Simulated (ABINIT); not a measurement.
Planning a run of ABINIT 10.8.3 on Mg2Ge (Fm-3m). The input:

```
acell 3*1.0 Angstrom
rprim 
  -0.000000000000 3.189000000000 3.189000000000
  3.189000000000 -0.000000000000 3.189000000000
  3.189000000000 3.189000000000 -0.000000000000
ntypat 2
znucl 12 32
natom 3
typat 1 1 2
xred 
  0.250000000000 0.250000000000 0.250000000000
  0.750000000000 0.750000000000 0.750000000000
  0.000000000000 0.000000000000 0.000000000000
pp_dirpath "pseudos"
pseudos "Mg.upf, Ge.upf"
ecut 56
ngkpt 4 4 4
nshiftk 1
shiftk 0 0 0
kptopt 1
chksymbreak 0
istwfk *1
occopt 1
irdwfk 1
optdriver 3
nband 107
ecuteps 5
inclvkb 2
awtr 1
symchi 1
indata_prefix "in"
outdata_prefix "out"
tmpdata_prefix "tmp"
```

The database entry behind the starting cell differs from later determinations by our own check (0.1 to 0.3 % short, probably kX units), so it need not match the best structure at ambient conditions.

```sh
OMP_NUM_THREADS=1 mpirun -n 8 abinit run.abi > log
```

Question: How long will it take on 8 MPI ranks of AMD EPYC 9R45, shared host, and how much memory?

It took 28 s; on shared hardware allow 14 s to 57 s. Peak host memory was 3.5 GiB.

[Paths, hosts, dates, memory and timing lines, banners, echoed tables and standing remarks are left out of the program output.]

[Logs are printed without paths, hosts, clocks, repeated set-up lines and the standing remarks that a program may print on its own settings, such as how far it seeks lower states.]

[Runs of the session that timed out or met a known fault of the program may be left out.]

[Hosts, paths, dates, database ids (printed as entryN), source tags and the programs' standing remarks are cut or masked in the printed files.]

[G0W0 gaps are taken among the corrected bands and points alone; a level outside them can change the order at an edge.]

[Where the unnamed code stands beside ABINIT at settings called matched, ABINIT's density can come from a denser mesh and the files from another edition; pairs whose starting gaps differed by over 0.03 eV were left out, so agreement reads better than it is.]
